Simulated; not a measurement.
In doubt: masses and optical values from hybrid runs of this build are listed as unsure (in some of the runs), which bears on the screening that GW takes from such a start.

Consider GaS (P6_3/mmc).

```xyz
8
Lattice="3.5850 0.0000 0.0000 -1.7925 3.1047 0.0000 0.0000 0.0000 15.5000" Properties=species:S:1:pos:R:3 pbc="T T T"
Ga    0.0000    2.0698    2.6350
Ga    1.7925    1.0349   10.3850
Ga    0.0000    2.0698    5.1150
Ga    1.7925    1.0349   12.8650
S     0.0000    2.0698    9.3000
S     1.7925    1.0349    1.5500
S     0.0000    2.0698   13.9500
S     1.7925    1.0349    6.2000
```

The cell and positions come from the Crystallography Open Database and are kept as given unless a step says otherwise. PAW set soft_2, made with PBE.

Gaps computed with an electronic-structure code without a self-energy: HSE06 2.28 eV, PBE0 2.96 eV and LDA 1.40 eV.

Question: Estimate the G0W0@HSE06 gap with 6×6×2 mesh, 1278 empty bands, screening to 220 eV, default PAW files.

About 2.80 eV: on its mesh the run moves the gap from 2.28 eV by +0.53 eV. Among the scalar-relativistic levels given, PBE0 is nearest (+0.16 eV). Bands and cutoff are finite, so the gap is not at the basis limit. The miss can reach some tenths of an eV and take either sign; the mesh is an error of its own. The many-body steps are scalar-relativistic: spin-orbit coupling is not in them.

Wall times in the study that this comes from, which may hold more runs than are used here (GaS, 8 atoms, cutoff 420 eV), all on 1 × NVIDIA H100 80GB HBM3 (shared by up to 3 runs) with 3 threads of AMD EPYC 7R13 (Zen 3), shared host:

| run | level | k-mesh | empty bands | screening cutoff | frequencies | wall time |
| --- | --- | --- | --- | --- | --- | --- |
| SCF and bands | HSE06 | 6×6×2 | – | – | – | 30 s |
| G0W0 | HSE06 | 6×6×2 | 1278 | 220 eV | contour deformation | 6.4 min |
| SCF and bands | PBE0 | 6×6×2 | – | – | – | 26 s |
| SCF and bands | LDA | 12×12×2 | – | – | – | 10 s |

[Paths, hosts, dates, memory and timing lines, banners, echoed tables and standing remarks are left out of the program output.]

[Logs are printed without paths, hosts, clocks, repeated set-up lines and the standing remarks that a program may print on its own settings, such as how far it seeks lower states.]

[Runs of the session that timed out or met a known fault of the program may be left out.]

[Cells called generated may have been cut or substituted from an entry of the Crystallography Open Database or the Materials Project.]

[Hosts, paths, dates, database ids (printed as entryN), source tags and the programs' standing remarks are cut or masked in the printed files.]
